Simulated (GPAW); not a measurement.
Planning a run of GPAW 26.7.0 on WS2 (Tungstenite). The input:

```python
import json
import numpy as np
from gpaw.mpi import world
from gpaw.response.g0w0 import G0W0

gw = G0W0('full.gpw',
    filename='gw',
    kpts=[0, 1, 20, 31],
    bands=(11, 15),
    ecut=48,
    nbands=40,
    integrate_gamma='WS',
    ppa=True)
gw.calculate()
res = {mode: {k: v for k, v in r.items() if k != 'sigma_eskwn'}
       for mode, r in gw.all_results.items()}

if world.rank == 0:
    with open('result.json', 'w') as f:
        json.dump(res, f, default=lambda x: x.tolist())
```

```sh
mpirun -n 4 gpaw python run.py
```

The stored states that it reads are on a 6×6×6 mesh. The structure is trigonal, space group R3m (No. 160). Conventional cell: a = 3.158 Å, b = 3.158 Å, c = 18.490 Å, α = 90.00°, β = 90.00°, γ = 120.00°. Nearest to W lie 6 S at 2.39 to 2.42 Å. Nearest to S lie 3 W at 2.39 Å. Nearest to S lie 3 W at 2.42 Å. Farther neighbours and most contacts between anions are not listed.

**Question.** How long will it take on 4 MPI ranks of Arm Neoverse V1, shared host, and how much memory?

It took 3.1 min; on shared hardware allow 94 s to 6.3 min. Peak host memory was 2.7 GiB.

The screening grows as filled bands × empty bands × pairs of k points, times the square of the screening basis for the matrix.

[Paths, hosts, dates, memory and timing lines, banners, echoed tables and standing remarks are left out of the program output.]

[Logs are printed without paths, hosts, clocks, repeated set-up lines and the standing remarks that a program may print on its own settings, such as how far it seeks lower states.]

[Runs of the session that timed out or met a known fault of the program may be left out.]

[Hosts, paths, dates, database ids (printed as entryN), source tags and the programs' standing remarks are cut or masked in the printed files.]
